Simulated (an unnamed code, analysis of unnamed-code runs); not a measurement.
# Spin states of V_Na in Na2MoO4 (Fd-3m)

Aim: which arrangement of moments on the neighbours of V_Na in Na2MoO4 (Fd-3m) lies lowest at charge 0? Model: a cell of 56 host atoms with 1 Na taken out, one relaxed structure.

Main program and level: unnamed code; plane-wave PAW DFT, PBEsol; single point of a defect supercell from a chosen pattern of moments, total moment held.

### 1. Set-up

The cell holds 55 atoms: 15 Na, 8 Mo and 32 O. Its edges and angles: a = 9.086 Å, b = 9.086 Å, c = 9.086 Å, α = 90.0°, β = 90.0°, γ = 90.0°. It derives from Na2MoO4 (space group Fd-3m). Nearest the centre at fractional (0.375, 0.625, 0.875): O33 at 2.51 Å, O24 at 2.51 Å, O53 at 2.51 Å, O49 at 2.51 Å, O29 at 2.51 Å, O43 at 2.51 Å, Na2 at 3.08 Å, Na6 at 3.08 Å.

The cell's shortest repeat is 9.1 Å.

### 2. The first start

Dangling bonds can carry their moments parallel or opposed, and an SCF tends to stay where it starts, so several patterns are tried without symmetry.

Starting moments of +1, −1 or 0 μB sit on O33, O24, O53 and O49; their sum is held.

Input file signs.q0_M1.pbesol.0/input.yaml:

```yaml
crystal:
  lattice:
    - [9.08573038, 0.0, 0.0]
    - [0.0, 9.08573038, 0.0]
    - [0.0, 0.0, 9.08573038]
  atoms:
    - { symbol: Na, position: [0.12620160318, 0.12514240401, 0.12405741548] }
    - { symbol: Na, position: [0.13555149407, 0.6198311156, 0.63526784054] }
    - { symbol: Na, position: [0.62437027148, 0.12517971671, 0.62588685643] }
    - { symbol: Na, position: [0.61488626257, 0.63051206377, 0.11461554966] }
    - { symbol: Na, position: [0.12624440378, 0.37615836397, 0.37497183035] }
    - { symbol: Na, position: [0.13560132891, 0.86481364538, 0.88039510669] }
    - { symbol: Na, position: [0.61496182644, 0.38549211769, 0.86954449669] }
    - { symbol: Na, position: [0.62431229936, 0.87418840949, 0.37498333172] }
    - { symbol: Na, position: [0.36985546672, 0.38539414866, 0.11462106752] }
    - { symbol: Na, position: [0.38066981262, 0.86483095973, 0.63532296127] }
    - { symbol: Na, position: [0.87531816395, 0.3761608953, 0.62590336771] }
    - { symbol: Na, position: [0.87523566279, 0.87417240824, 0.12403142123] }
    - { symbol: Na, position: [0.37528872222, 0.12513959004, 0.37495799773] }
    - { symbol: Na, position: [0.87530997026, 0.12517534141, 0.87496449479] }
    - { symbol: Na, position: [0.87523539111, 0.62516819381, 0.37497016861] }
    - { symbol: Mo, position: [0.00033694065, 0.00017245816, 0.50004579054] }
    - { symbol: Mo, position: [-0.00855562747, 0.49766467296, 0.00246834568] }
    - { symbol: Mo, position: [0.50271423457, 0.00892705169, 0.002434983] }
    - { symbol: Mo, position: [0.5027554165, 0.49767158269, 0.49110617561] }
    - { symbol: Mo, position: [0.24780864907, 0.24137902412, 0.74749106411] }
    - { symbol: Mo, position: [0.24774342027, 0.75263258973, 0.25881377838] }
    - { symbol: Mo, position: [0.75022284118, 0.25018893287, 0.24990477014] }
    - { symbol: Mo, position: [0.75906962443, 0.75265960899, 0.74751007479] }
    - { symbol: O, position: [0.36082079694, 0.34957061947, 0.86048856525], spin: 0.0 }
    - { symbol: O, position: [0.36188369975, 0.86595723071, 0.37000713234] }
    - { symbol: O, position: [0.86325048977, 0.36244183456, 0.3628908817] }
    - { symbol: O, position: [0.87034335225, 0.86597990603, 0.86159226921] }
    - { symbol: O, position: [0.38860392564, 0.12017499256, 0.11574166572] }
    - { symbol: O, position: [0.38969245592, 0.61071887181, 0.59920469402] }
    - { symbol: O, position: [0.88731489869, 0.11321565347, 0.61227066689] }
    - { symbol: O, position: [0.88020558135, 0.61177779398, 0.11574197532] }
    - { symbol: O, position: [0.11258329952, 0.11314597524, 0.38698374224] }
    - { symbol: O, position: [0.09960565134, 0.61070758558, 0.88944180976], spin: 1.0 }
    - { symbol: O, position: [0.61605451097, 0.12014046099, 0.88831445755] }
    - { symbol: O, position: [0.61603986455, 0.61177980237, 0.37986031564] }
    - { symbol: O, position: [0.10849878501, 0.38625032587, 0.11392095141] }
    - { symbol: O, position: [0.11301318846, 0.88750619937, 0.61270956877] }
    - { symbol: O, position: [0.61419743318, 0.38629626674, 0.60821025301] }
    - { symbol: O, position: [0.61412459098, 0.8918483117, 0.11385897835] }
    - { symbol: O, position: [0.13452254471, 0.1301573124, 0.86163566315] }
    - { symbol: O, position: [0.13443725676, 0.63855487854, 0.37007402886] }
    - { symbol: O, position: [0.63798661004, 0.13719461334, 0.36295796812] }
    - { symbol: O, position: [0.65096910553, 0.63960875917, 0.86055874388] }
    - { symbol: O, position: [0.13639737598, 0.35844408521, 0.63604937041] }
    - { symbol: O, position: [0.13631093302, 0.86403468235, 0.14173842007] }
    - { symbol: O, position: [0.63756953469, 0.36283541075, 0.13720700251] }
    - { symbol: O, position: [0.6419843905, 0.86407232714, 0.63608386257] }
    - { symbol: O, position: [0.38866637804, 0.38432090848, 0.37987924321] }
    - { symbol: O, position: [0.38967391086, 0.90078401825, 0.88942027321], spin: 1.0 }
    - { symbol: O, position: [0.88023317032, 0.3843459971, 0.88833306264] }
    - { symbol: O, position: [0.88731849025, 0.88792038352, 0.38706168814] }
    - { symbol: O, position: [0.36195396943, 0.13014191022, 0.63420733558] }
    - { symbol: O, position: [0.36075620595, 0.63952544164, 0.15069240298], spin: 1.0 }
    - { symbol: O, position: [0.86324692806, 0.13714644682, 0.13768313744] }
    - { symbol: O, position: [0.87027814772, 0.63854667576, 0.63417740356] }
  host:
    repeats: [1, 1, 1]
    atoms:
      - { symbol: Na, position: [0.125, 0.125, 0.125] }
      - { symbol: Na, position: [0.125, 0.625, 0.625] }
      # ... 54 more atoms of the perfect host
  symmetry: { detect: false }
basis:
  ecutwfc: 420
  xc_grid: 2
hamiltonian:
  xc: pbesol
kpoints:
  mp_grid: { grid: [1, 1, 1] }
magnetization:
  spin_polarized: true
  initial_magnetization: 3
  spin_locking: { lock_magnetization: hard }
scf:
  occupations: { method: fermi_dirac, width: 0.01 }
  max_iter: 100
  lower_state_search: "off"
output:
  forces: true
```

Command:

```
$ dft run input.yaml --threads 4 --pin off --max-ram 7536MiB --backend cpu --events-out ev --progress --plain --runs-dir out
```

Numbers of over 12 decimals in the logs are rounded to 6 here.

What it wrote:

```text
[... repeated set-up lines and file paths are left out, and long positions are rounded to six places ...]
Engine: dft, aarch64-unknown-linux-gnu
Pseudopotentials: kind: paw
Pseudopotential: Na, paw, valence charge 9, recommended cutoff 420 eV (normal), Na.paw
Pseudopotential: Mo, paw, valence charge 14, recommended cutoff 420 eV (normal), Mo.paw
Pseudopotential: O, paw, valence charge 6, recommended cutoff 420 eV (normal), O.paw
Functional definition: PBEsol
  exchange = pbesol_x
  correlation = pbesol_c
Crystal: 55 atoms, lattice volume = 750.032 Å³
Basis set: ecut = 420 eV, 14771 PW (Γ), exchange–correlation on 128×128×128 points (8 copies of the dense FFT grid, shifted against one another)
Bands: 276, of which v1, the nominal top of the filled ones, is band 220 counted from 1 (219 counted from 0)
Symmetry: 1 space group operations
k-points: 1
Non-local potential: Na, projectors of the file, l = 0: 3, l = 1: 2, l = 2: 1
Non-local potential: Mo, projectors of the file, l = 0: 3, l = 1: 2, l = 2: 2, l = 3: 1
Non-local potential: O, projectors of the file, l = 0: 2, l = 1: 2, l = 2: 1
PAW form: soft (Blöchl's): semilocal exchange-correlation on the pseudo side does not see the compensation charge
PAW frozen core: Na, regenerated for the run's functional, and the local potential with it (the file was generated under x = pbe(κ = 0.804, μ = 0.219515), c = pbe(β = 0.066725))
PAW frozen core: Mo, regenerated for the run's functional, and the local potential with it (the file was generated under x = pbe(κ = 0.804, μ = 0.219515), c = pbe(β = 0.066725))
PAW frozen core: O, regenerated for the run's functional, and the local potential with it (the file was generated under x = pbe(κ = 0.804, μ = 0.219515), c = pbe(β = 0.066725))
PAW one-centre angular grid: Na, 110 points (default); XC on 64 Gauss nodes
PAW one-centre angular grid: Mo, 590 points (default); XC on 64 Gauss nodes
PAW one-centre angular grid: O, 110 points (default); XC on 64 Gauss nodes
Initial density: superposition of atomic densities (chi_scale 0.1, normalization cell, long waves kept (reshape's long-wave potential 0.24 eV rms))
Starting moments: Σ|m| = 3 μB on 3 of 55 sites
Initial wavefunctions: pseudopotential atomic-orbital guess
Functional: x = pbesol(κ = 0.804, μ = 0.123457), c = pbesol(β = 0.046)
SCF iter   1: F=—  HF=-79336.057734 eV  |F-HF|=—  |Δ(HF+E_count)|=         —  Δρ=5.84e-2 (↑5.84e-2 ↓5.84e-2)  dr2=1.85e2  dr2_m=7.20e-1  M=3.000 μB ∫|m|=3.195 μB  β_m=0.30  ethr=3.10e-3  ⟨swp⟩=6.0  Hψ=1871  notcnv=0  defer=34
preconditioner: auto → Resta (q_TF=auto, 2.495 Å⁻¹)  ε∞=4.0  [insulator: Δε(μ)=0.127 eV  Ē_g=12.603 eV  σ=0.010 eV  W_gap=1.00  n_scr=202 (ndim 8)  ℏωp=21.7 eV  f_vac=0.012  D(μ)=0.35/eV (n_scr^D=0)  ε∞_Penn≈4.0]
spin=Collinear: Resta preconditioning applied to the charge; magnetization (m = ρ↑ − ρ↓) channel mixes plain (no charge-response kernel on spin).
SCF iter   2: F=—  HF=-79301.682981 eV  |F-HF|=—  |Δ(HF+E_count)|=    3.44e1  Δρ=4.00e-2 (↑2.93e-2 ↓4.00e-2)  dr2=4.21e1  dr2_m=1.77e0  M=3.000 μB ∫|m|=3.259 μB  β_m=0.38  ethr=3.10e-3  ⟨swp⟩=3.0  Hψ=1066  notcnv=0  defer=91
SCF iter   3: F=—  HF=-79294.459373 eV  |F-HF|=—  |Δ(HF+E_count)|=    7.22e0  Δρ=2.24e-2 (↑2.01e-2 ↓2.24e-2)  dr2=1.55e1  dr2_m=3.36e-1  M=3.000 μB ∫|m|=3.107 μB  β_m=0.40  ethr=3.10e-3  ⟨swp⟩=4.5  Hψ=1509  notcnv=0  defer=87
SCF iter   4: F=—  HF=-79291.901946 eV  |F-HF|=—  |Δ(HF+E_count)|=    2.56e0  Δρ=1.65e-2 (↑1.10e-2 ↓1.65e-2)  dr2=7.08e0  dr2_m=4.22e-1  M=3.000 μB ∫|m|=3.149 μB  β_m=0.47  ethr=3.10e-3  ⟨swp⟩=2.5  Hψ=688  notcnv=0  defer=87
SCF iter   5: F=—  HF=-79290.567872 eV  |F-HF|=—  |Δ(HF+E_count)|=    1.33e0  Δρ=1.19e-2 (↑9.83e-3 ↓1.19e-2)  dr2=4.36e0  dr2_m=2.45e-1  M=3.000 μB ∫|m|=3.113 μB  β_m=0.48  ethr=1.61e-3  ⟨swp⟩=3.0  Hψ=678  notcnv=0  defer=87
[...]
SCF iter  25: F=—  HF=-79290.060548 eV  |F-HF|=—  |Δ(HF+E_count)|=   8.50e-8  Δρ=2.28e-5 (↑1.20e-5 ↓2.28e-5)  dr2=1.52e-5  dr2_m=5.74e-7  M=3.000 μB ∫|m|=3.082 μB  β_m=0.45  ethr=5.03e-9  ⟨swp⟩=2.0  Hψ=594  notcnv=0  defer=87
SCF iter  26: F=—  HF=-79290.060548 eV  |F-HF|=—  |Δ(HF+E_count)|=   4.66e-7  Δρ=1.34e-5 (↑8.66e-6 ↓1.34e-5)  dr2=5.29e-6  dr2_m=3.50e-7  M=3.000 μB ∫|m|=3.082 μB  β_m=0.48  ethr=3.47e-9  ⟨swp⟩=1.5  Hψ=533  notcnv=0  defer=87
SCF iter  27: F=—  HF=-79290.060549 eV  |F-HF|=—  |Δ(HF+E_count)|=   3.86e-7  Δρ=1.30e-5 (↑7.51e-6 ↓1.30e-5)  dr2=3.87e-6  dr2_m=3.45e-7  M=3.000 μB ∫|m|=3.082 μB  β_m=0.47  ethr=1.20e-9  ⟨swp⟩=1.5  Hψ=544  notcnv=0  defer=87
SCF iter  28: F=—  HF=-79290.060549 eV  |F-HF|=—  |Δ(HF+E_count)|=   3.98e-7  Δρ=1.68e-5 (↑5.24e-6 ↓1.68e-5)  dr2=4.33e-6  dr2_m=3.96e-7  M=3.000 μB ∫|m|=3.082 μB  β_m=0.36  ethr=8.81e-10  ⟨swp⟩=2.0  Hψ=666  notcnv=0  defer=87
SCF iter  29: F=—  HF=-79290.060549 eV  |F-HF|=—  |Δ(HF+E_count)|=   1.47e-8  Δρ=5.86e-6 (↑3.19e-6 ↓5.86e-6)  dr2=8.09e-7  dr2_m=6.30e-8  M=3.000 μB ∫|m|=3.082 μB  β_m=0.35  ethr=8.81e-10  ⟨swp⟩=2.0  Hψ=598  notcnv=0  defer=87
SCF iter  30: F=—  HF=-79290.060549 eV  |F-HF|=—  |Δ(HF+E_count)|=   3.89e-8  Δρ=4.11e-6 (↑1.96e-6 ↓4.11e-6)  dr2=3.58e-7  dr2_m=3.36e-8  M=3.000 μB ∫|m|=3.082 μB  β_m=0.47  ethr=1.84e-10  ⟨swp⟩=1.5  Hψ=466  notcnv=0  defer=87
SCF iter  31: F=—  HF=-79290.060549 eV  |F-HF|=—  |Δ(HF+E_count)|=   6.01e-8  Δρ=5.43e-6 (↑1.74e-6 ↓5.43e-6)  dr2=3.83e-7  dr2_m=5.59e-8  M=3.000 μB ∫|m|=3.082 μB  β_m=0.53  ethr=8.17e-11  ⟨swp⟩=2.0  Hψ=599  notcnv=0  defer=87
SCF iter  32: F=—  HF=-79290.060549 eV  |F-HF|=—  |Δ(HF+E_count)|=   3.29e-8  Δρ=3.74e-6 (↑1.50e-6 ↓3.74e-6)  dr2=1.92e-7  dr2_m=2.77e-8  M=3.000 μB ∫|m|=3.082 μB  β_m=0.50  ethr=8.17e-11  ⟨swp⟩=2.0  Hψ=604  notcnv=0  defer=87
SCF iter  33: F=-79290.060549 eV  HF=-79290.060549 eV  |F-HF|=4.14e-8  |Δ(HF+E_count)|=  1.31e-10  Δρ=1.86e-6 (↑1.24e-6 ↓1.86e-6)  dr2=6.36e-8  dr2_m=8.32e-9  M=3.000 μB ∫|m|=3.082 μB  ethr=2.28e-11  ⟨swp⟩=3.0  Hψ=1161  notcnv=0
SCF 1 converged in 33 iterations: F = -79290.060549 eV  dr2 = 6.36e-8
[...]
SCF converged after 33 iterations
Stability checked in part: among states of this total moment the steps that led to this state did not find it unstable. No probe was made; neither looks for a lower state of another moment (fixed_total_moment; see scf.lower_state_search)
Magnetization: 3.0000 μB (221.0000 up, 218.0000 down)
Absolute magnetization: 3.0833 μB (∫|ρ↑−ρ↓|, with the PAW one-centre terms)
Spin contamination: 0.0020 ħ² per cell (⟨S²⟩ above its minimum at these occupations)
Per-site moments (μB) at R_I (Å): [(0.000674363, 0.981569), (0.000587751, 0.962634), (0.000674051, 0.981563), [... 52 left out ...]
Free energy (F): -79290.060549 eV
Harris-Foulkes:  -79290.060549 eV  (|F-HF|=4.14e-8)
Internal energy: -79290.025166 eV  (E = F + TS)
E sigma→0 (E₀):  -79290.042857 eV
Entropy (-TS):   -0.035384 eV (-0.643 meV/atom)
Fermi energy:    6.193364 (↑ 8.423995, ↓ 3.947425) eV
--- Per-component energies (eV) ---
  E_band       = -5460.182176
  E_kinetic    = 10901.590891
  E_local      = -41744.161432  (includes V_loc(G=0)·N_el)
  E_nonlocal   = 4434.335512
  E_hartree    = 14679.372240
  E_xc         = -4348.614725
  E_vxc        = -5538.363100  (∫ρ·V_xc dr)
  E_paw        = -33815.375736  (= ΣΔE_a)
  E_vpaw       = -2872.408853  (= ΣTr[D̂ρ^β])
  E_aug_tail   = 0.079913  (compensation charges beyond the density's cutoff)
  E_ewald      = -29400.875843
  E_core_change = 3.624014  (= ΣΔE_core)
  E_smearing   = -0.035384  (= −TS)
  E_closure    = 0.000000  (closes the sum)
  Σ components = -79290.060549   (vs F -79290.060549, Δ=0.00e0)
--- Forces (eV/Å), atoms counted from 1 ---
  atom   1  Na    -0.00604399    -0.00002894     0.00548351
  atom   2  Na    -0.00464293     0.00471194    -0.00420987
  [... 3 atoms left out ...]
  atom   6  Na    -0.00592149     0.00621628    -0.00535615
  atom   7  Na     0.00532285    -0.00602796     0.00525852
  [... 1 atom left out ...]
  atom   9  Na     0.00557488    -0.00441570     0.00546888
  [... 14 atoms left out ...]
  atom  24  O      0.24558955     0.24376537     0.24567094
  [... 4 atoms left out ...]
  atom  29  O     -0.24451208     0.24429490     0.24427945
  [... 3 atoms left out ...]
  atom  33  O      0.24334137     0.24386527    -0.24484270
  [... 9 atoms left out ...]
  atom  43  O     -0.24450804    -0.24431634     0.24441445
  [... 5 atoms left out ...]
  atom  49  O     -0.24488208    -0.24455544    -0.24514997
  [... 3 atoms left out ...]
  atom  53  O      0.24383330    -0.24295566    -0.24344803
  [... 2 atoms left out ...]
  max |Σ_I F_I| component: 1.10e-4 eV/Å
```

Run time: 20 s. Hardware: 4 threads of Arm Neoverse V2, shared host; peak memory 1.4 GiB; 79 s of CPU time.

The column dr2 measures how far the density is from self-consistency, as an energy; F and HF (Harris–Foulkes) agree once it is small.

The largest force, 0.43 eV/Å, shows that the atoms would still move at this level, mesh and basis.

### 3. All starts

The runs differ in the starting moments and the total held.

```
functional     start  total (μB)  E = F + TS over the lowest (eV)   O33   O24   O53   O49  ∫|m| (μB)
    PBEsol   1 0 1 1           3                            4.468  0.08  0.08  0.08  0.08       3.08
    PBEsol   1 1 0 1           3                            4.468  0.08  0.08  0.08  0.08       3.08
    PBEsol  1 1 -1 0           1                            0.000  0.04  0.04  0.04  0.04       1.25
    PBEsol  -1 1 1 0           1                            0.000  0.04  0.04  0.04  0.04       1.25
    PBEsol   0 0 1 0           1                            0.000  0.04  0.04  0.04  0.04       1.25
    PBEsol   0 1 0 0           1                            0.000  0.04  0.04  0.04  0.04       1.25
```

### 4. Results

```
lowest total moment (PBEsol) : 1 μB
next total moment (PBEsol)   : 3 μB, 4.468 eV higher
```

**Reading.** Under PBEsol the 6 starts end in 2 distinct energies; a total of 1 μB lies lowest, 4.468 eV under 3 μB. In the lowest state the spheres of these neighbours hold 0.16 of the 1 μB, so most of the spin lies outside them or farther off. All runs stand on the structure relaxed at a total moment of 1 μB, which favours that state; relaxing each could change the order of states within some tenths of an eV. The smearing term reaches 35 meV, since levels at the Fermi energy are partly filled, so differences of that size aren't settled. Keep in mind: sampling at the zone centre alone can move energies of charged and open-shell states by tenths of an eV or more in cells of this size; PBEsol makes the gap too small and tends to spread out bound carriers; force components of up to 0.25 eV/Å remain in a run at the final settings.

[Logs are printed without paths, hosts, clocks, repeated set-up lines and the standing remarks that a program may print on its own settings, such as how far it seeks lower states.]

[Hosts, paths, dates, database ids (printed as entryN), source tags and the programs' standing remarks are cut or masked in the printed files.]

[For some hosts the program warned that the k-mesh of the response run may be too coarse for force constants and the static dielectric constant; such warnings are not shown here.]
